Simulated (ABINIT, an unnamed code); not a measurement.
# Sr2MgWO6 (Fm-3m): one start, several treatments of the self-energy, part 2 of 2

Aim: compare treatments of exchange, screening and correlation for the gap of Sr2MgWO6 (Fm-3m).

ABINIT 10.8.3; LDA and many-body steps on it, plane waves. Known limits of the many-body steps: not at the basis limit; no spin-orbit coupling; coarse k mesh.

So far. Step 5 (G0W0, von der Linden-Horsch plasmon pole): Against G0W0 in ABINIT (2×2×2 mesh, 125 bands, screening to 114.3 eV, Godby-Needs plasmon pole), the gap moves by +0.120 eV. Step 6 (G0W0, Hybertsen-Louie plasmon pole): Against G0W0 in ABINIT (2×2×2 mesh, 125 bands, screening to 114.3 eV, Godby-Needs plasmon pole), the gap moves by +0.530 eV.

## Step 7: One-shot COHSEX

This step: one-shot COHSEX on LDA, plane waves, norm-conserving pseudopotentials.

Contents of run.abi:

```
acell 3*1.0 Angstrom
rprim 
  0.000000000000 4.014636000000 4.014636000000
  4.014636000000 0.000000000000 4.014636000000
  4.014636000000 4.014636000000 0.000000000000
ntypat 4
znucl 38 12 74 8
natom 10
typat 1 1 2 3 4 4 4 4 4 4
xred 
  0.250000000000 0.250000000000 0.250000000000
  0.750000000000 0.750000000000 0.750000000000
  0.500000000000 0.500000000000 0.500000000000
  0.000000000000 -0.000000000000 0.000000000000
  0.757321000000 0.242679000000 0.757321000000
  0.242679000000 0.242679000000 0.757321000000
  0.757321000000 0.757321000000 0.242679000000
  0.757321000000 0.242679000000 0.242679000000
  0.242679000000 0.757321000000 0.242679000000
  0.242679000000 0.757321000000 0.757321000000
pp_dirpath "pseudos"
pseudos "Sr.upf, Mg.upf, W.upf, O.upf"
ecut 38
ngkpt 2 2 2
nshiftk 1
shiftk 0 0 0
kptopt 1
chksymbreak 0
istwfk *1
occopt 1
irdwfk 1
optdriver 4
nband 125
gwcalctyp 7
ecutsigx 38
symsigma 1
nkptgw 2
kptgw 
  0.0000000000 0.0000000000 0.0000000000
  0.5000000000 0.5000000000 0.0000000000
bdgw 
  38 43
  38 43
ecuteps 4.2
irdscr 1
indata_prefix "in"
outdata_prefix "out"
tmpdata_prefix "tmp"
```

Launch:

```sh
OMP_NUM_THREADS=1 mpirun -n 4 abinit run.abi > log
```

Numbers of over 12 decimals in the logs are rounded to 6 here.

The log of the run:

```text
.Version 10.8.3 of ABINIT. v10.8.2 released Aug 2026.

 Symmetries : space group Fm -3 m (#225); Bravais cF (face-center cubic)
[... echo of the input left out ...]
== DATASET  1 ==================================================================
-   mpi_nproc: 4, omp_nthreads: 1 (-1 if OMP is not activated)

--- !DatasetInfo
iteration_state: {dtset: 1, }
dimensions: {natom: 10, nkpt: 3, mband: 125, nsppol: 1, nspinor: 1, nspden: 1, mpw: 9841, }
cutoff_energies: {ecut:  38.0, pawecutdg:  -1.0, }
[...]
Band     E0 <VxcDFT>   SigX SigC(E0)      Z dSigC/dE  Sig(E)    E-E0       E
[...]
42   9.836 -18.958 -13.352  -4.713   1.000   0.000 -18.065   0.893  10.729
       43   9.836 -18.958 -13.352  -4.713   1.000   0.000 -18.065   0.893  10.729

== END DATASET(S) ==============================================================
================================================================================

 -outvars: echo values of variables after computation  --------
           etotal      0.0000000000E+00
            nband         125
             nkpt           3
          spgroup         225
 [... the other variables as echoed above ...]

 Calculation completed.
```

Numbers from this step:

```yaml
quasiparticle_gap_on_the_points_computed: 5.204 eV
starting_gap_on_the_mesh: 2.654 eV
k_of_the_valence_top: 0, 0, 0
k_of_the_conduction_bottom: 0.5, 0.5, 0
least_direct_quasiparticle_gap_on_the_computed_points: 5.28 eV
```

Against G0W0 in ABINIT (2×2×2 mesh, 125 bands, screening to 114.3 eV, Godby-Needs plasmon pole), the gap moves by +0.490 eV.

## Step 8: One-shot Hartree-Fock

This step: one-shot Hartree-Fock on LDA, plane waves, norm-conserving pseudopotentials.

run.abi: that of step 7 with these lines changed.

```diff
@@ -32,4 +32,4 @@
 optdriver 4
-nband 125
-gwcalctyp 7
+nband 44
+gwcalctyp 5
 ecutsigx 38
@@ -43,4 +43,4 @@
   38 43
-ecuteps 4.2
-irdscr 1
+ixc_sigma 40
+fftgw 31
 indata_prefix "in"
```

The log of the run:

```text
.Version 10.8.3 of ABINIT. v10.8.2 released Aug 2026.

 Symmetries : space group Fm -3 m (#225); Bravais cF (face-center cubic)
[... echo of the input left out ...]
== DATASET  1 ==================================================================
-   mpi_nproc: 4, omp_nthreads: 1 (-1 if OMP is not activated)

--- !DatasetInfo
iteration_state: {dtset: 1, }
dimensions: {natom: 10, nkpt: 3, mband: 44, nsppol: 1, nspinor: 1, nspden: 1, mpw: 9841, }
cutoff_energies: {ecut:  38.0, pawecutdg:  -1.0, }
[...]
Band     E0 <VxcDFT>   SigX SigC(E0)      Z dSigC/dE  Sig(E)    E-E0       E
[...]
42   9.836 -18.958 -13.352   0.000   1.000   0.000 -13.352   5.606  15.442
       43   9.836 -18.958 -13.352   0.000   1.000   0.000 -13.352   5.606  15.442

== END DATASET(S) ==============================================================
================================================================================

 -outvars: echo values of variables after computation  --------
           etotal      0.0000000000E+00
            nband          44
             nkpt           3
          spgroup         225
 [... the other variables as echoed above ...]

 Calculation completed.
```

Numbers from this step:

- quasiparticle gap on the points computed: 12.96 eV
- starting gap on the mesh: 2.654 eV
- k of the valence top: 0, 0, 0
- k of the conduction bottom: 0, 0, 0
- least direct quasiparticle gap on the computed points: 12.96 eV

Against G0W0 in ABINIT (2×2×2 mesh, 125 bands, screening to 114.3 eV, Godby-Needs plasmon pole), the gap moves by +8.246 eV.

## Step 9: Screening, 2×2×2 mesh, 125 bands, screening to 114.3 eV

This step: RPA screening on LDA, plane waves, norm-conserving pseudopotentials.

run.abi: that of step 8 with these lines changed.

```diff
@@ -31,16 +31,14 @@
 irdwfk 1
-optdriver 4
-nband 44
-gwcalctyp 5
-ecutsigx 38
-symsigma 1
-nkptgw 2
-kptgw 
-  0.0000000000 0.0000000000 0.0000000000
-  0.5000000000 0.5000000000 0.0000000000
-bdgw 
-  38 43
-  38 43
-ixc_sigma 40
-fftgw 31
+optdriver 3
+nband 125
+ecuteps 4.2
+inclvkb 2
+awtr 1
+symchi 1
+gwcalctyp 2
+nfreqre 16
+freqremax 40 eV
+nfreqim 8
+spmeth 1
+nomegasf 120
 indata_prefix "in"
```

The log of the run:

```text
.Version 10.8.3 of ABINIT. v10.8.2 released Aug 2026.

 Symmetries : space group Fm -3 m (#225); Bravais cF (face-center cubic)
[... echo of the input left out ...]
== DATASET  1 ==================================================================
-   mpi_nproc: 4, omp_nthreads: 1 (-1 if OMP is not activated)

--- !DatasetInfo
iteration_state: {dtset: 1, }
dimensions: {natom: 10, nkpt: 3, mband: 125, nsppol: 1, nspinor: 1, nspden: 1, mpw: 9841, }
cutoff_energies: {ecut:  38.0, pawecutdg:  -1.0, }
electrons: {nelect:   8.00000000E+01, charge:   0.00000000E+00, occopt:   1.00000000E+00, tsmear:   1.00000000E-02, }

 SCREENING: Calculation of the susceptibility and dielectric matrices

 Based on a program developped by R.W. Godby, V. Olevano, G. Onida, and L. Reining.
 Incorporated in ABINIT by V. Olevano, G.-M. Rignanese, and M. Torrent.
.Using double precision arithmetic ; gwpc =  8

[... cell and pseudopotentials left out ...]
--------------------------------------------------------------------------------

 ==== K-mesh for the wavefunctions ====
 Number of points in the irreducible wedge :     3
[... list of points left out ...]
 Together with 48 symmetry operations and time-reversal symmetry
 yields     8 points in the full Brillouin Zone.

 ==== Q-mesh for the screening function ====
 Number of points in the irreducible wedge :     3
[... list of points left out ...]
 Together with 48 symmetry operations and time-reversal symmetry
 yields     8 points in the full Brillouin Zone.

 setmesh: FFT mesh size selected  =    40x   40x   40
          total number of points  =        64000

 vcoul_init : cutoff-mode = AUXILIARY_FUNCTION
 q-points for optical limit:   1
     1)      0.000010    0.000020    0.000030

- screening: taking advantage of time-reversal symmetry
- Maximum band index for partially occupied states nbvw = 40
- Remaining bands to be divided among processors   nbcw = 85
- Number of bands treated by each node ~21

 Number of electrons calculated from density =   80.0000; Expected =   80.0000
 average of density, n =  0.091606
 r_s =    1.3761
 omega_plasma =   29.1956 [eV]

 calculating chi0 at frequencies [eV] :
  1    0.000000E+00    0.000000E+00
  2    2.666667E+00    0.000000E+00
  3    5.333333E+00    0.000000E+00
[...]
23    0.000000E+00    7.435622E+01
 24    0.000000E+00    1.046944E+02

--------------------------------------------------------------------------------
  q-point number  1        q = ( 0.000000, 0.000000, 0.000000) [r.l.u.]
--------------------------------------------------------------------------------
[... chi0 elements left out ...]
  [... further frequencies ...]

 No. of calculated frequencies >  15, stop printing
 For q-point:  0.000010 0.000020 0.000030
  dielectric constant =   5.1520
  dielectric constant without local fields =   6.3192

  Average fulfillment of the sum rule on Im[epsilon] for q-point    1 :     45.30  [%]
[... wings left out ...]
  q-point number  2        q = ( 0.500000, 0.000000, 0.000000) [r.l.u.]
--------------------------------------------------------------------------------
[... chi0 elements left out ...]
  [... further frequencies ...]

 No. of calculated frequencies >  15, stop printing
  Average fulfillment of the sum rule on Im[epsilon] for q-point    2 :     52.47  [%]

 [... 1 further q-points ...]
```

Numbers from this step:

```yaml
eps_infinity_with_local_fields_on_this_mesh_along_the_program_s_q_direction: 5.152
the_same_without_local_fields: 6.319
plasma_frequency: 29.20 eV
plane_waves_in_the_screening_matrix: 339
```

## Step 10: G0W0, contour deformation

This step: G0W0 on LDA, plane waves, norm-conserving pseudopotentials.

run.abi: that of step 9 with these lines changed.

```diff
@@ -31,14 +31,16 @@
 irdwfk 1
-optdriver 3
+optdriver 4
 nband 125
+gwcalctyp 2
+ecutsigx 38
+symsigma 1
+nkptgw 2
+kptgw 
+  0.0000000000 0.0000000000 0.0000000000
+  0.5000000000 0.5000000000 0.0000000000
+bdgw 
+  38 43
+  38 43
 ecuteps 4.2
-inclvkb 2
-awtr 1
-symchi 1
-gwcalctyp 2
-nfreqre 16
-freqremax 40 eV
-nfreqim 8
-spmeth 1
-nomegasf 120
+irdscr 1
 indata_prefix "in"
```

The log of the run:

```text
.Version 10.8.3 of ABINIT. v10.8.2 released Aug 2026.

 Symmetries : space group Fm -3 m (#225); Bravais cF (face-center cubic)
[... echo of the input left out ...]
== DATASET  1 ==================================================================
-   mpi_nproc: 4, omp_nthreads: 1 (-1 if OMP is not activated)

--- !DatasetInfo
iteration_state: {dtset: 1, }
dimensions: {natom: 10, nkpt: 3, mband: 125, nsppol: 1, nspinor: 1, nspden: 1, mpw: 9841, }
cutoff_energies: {ecut:  38.0, pawecutdg:  -1.0, }
[...]
Band     E0 <VxcDFT>   SigX SigC(E0)      Z dSigC/dE  Sig(E)    E-E0       E
[...]
43   9.836 -18.958 -13.352  -2.775   0.755  -0.325 -16.821   2.137  11.972
       43   0.000   0.000   0.000  -0.006   0.000   0.000  -0.004  -0.004  -0.004

== END DATASET(S) ==============================================================
================================================================================

 -outvars: echo values of variables after computation  --------
           etotal      0.0000000000E+00
            nband         125
             nkpt           3
          spgroup         225
 [... the other variables as echoed above ...]

 Calculation completed.
```

This step gave:

| Item | Value |
| --- | --- |
| G0W0 gap on the points computed | 4.626 eV |
| starting gap on the mesh | 2.654 eV |
| k of the valence top | 0, 0, 0 |
| k of the conduction bottom | 0.5, 0.5, 0 |
| least direct G0W0 gap on the computed points | 4.691 eV |

Against G0W0 in ABINIT (2×2×2 mesh, 125 bands, screening to 114.3 eV, Godby-Needs plasmon pole), the gap moves by −0.088 eV.

## Step 11: Side by side

```
                                     run   mesh  bands  screening cutoff (eV)  DFT gap (eV)  gap on the mesh (eV)  direct (eV)  ε∞ used
          G0W0, Godby-Needs plasmon pole  2×2×2    125                  114.3         2.654                 4.714        4.791     5.11
G0W0, von der Linden-Horsch plasmon pole  2×2×2    125                  114.3         2.654                 4.834        4.919     5.11
      G0W0, Hybertsen-Louie plasmon pole  2×2×2    125                  114.3         2.654                 5.244        5.285     5.11
                         one-shot COHSEX  2×2×2    125                  114.3         2.654                 5.204        5.280     5.11
                   one-shot Hartree-Fock  2×2×2      -                      -         2.654                12.960       12.960        -
               G0W0, contour deformation  2×2×2    125                  114.3         2.654                 4.626        4.691     5.15
```

## Step 12: What came out

| Quantity | Value |
| --- | --- |
| G0W0, Godby-Needs plasmon pole | 4.714 eV |
| G0W0, von der Linden-Horsch plasmon pole | 4.834 eV |
| G0W0, Hybertsen-Louie plasmon pole | 5.244 eV |
| one-shot COHSEX | 5.204 eV |
| one-shot Hartree-Fock | 12.960 eV |
| G0W0, contour deformation | 4.626 eV |
| known limits | not at the basis limit; no spin-orbit coupling; coarse k mesh |

G0W0, von der Linden-Horsch plasmon pole: +0.120 eV against G0W0, Godby-Needs plasmon pole. G0W0, Hybertsen-Louie plasmon pole: +0.530 eV against G0W0, Godby-Needs plasmon pole. One-shot COHSEX: +0.490 eV against G0W0, Godby-Needs plasmon pole. One-shot Hartree-Fock: +8.246 eV against G0W0, Godby-Needs plasmon pole. G0W0, contour deformation: −0.088 eV against G0W0, Godby-Needs plasmon pole. Bare exchange alone opens the gap to 12.96 eV; against G0W0, correlation takes back 8.25 eV. Bands and cutoff are finite, so the gap is not at the basis limit. The miss can reach some tenths of an eV and take either sign; the mesh is an error of its own. In the G0W0 runs levels were corrected at 2 k points alone, so a gap called «on the mesh» is the least over those, and an edge elsewhere would be missed. The 2×2×2 mesh is coarse for this cell, which bears on the long-range parts of exchange and screening. The many-body steps are scalar-relativistic: spin-orbit coupling is not in them.

[Paths, hosts, dates, memory and timing lines, banners, echoed tables and standing remarks are left out of the program output.]

[Logs are printed without paths, hosts, clocks, repeated set-up lines and the standing remarks that a program may print on its own settings, such as how far it seeks lower states.]

[Runs of the session that timed out or met a known fault of the program may be left out.]

[Hosts, paths, dates, database ids (printed as entryN), source tags and the programs' standing remarks are cut or masked in the printed files.]

[G0W0 gaps are taken among the corrected bands and points alone; a level outside them can change the order at an edge.]

[Where the unnamed code stands beside ABINIT at settings called matched, ABINIT's density can come from a denser mesh and the files from another edition; pairs whose starting gaps differed by over 0.03 eV were left out, so agreement reads better than it is.]
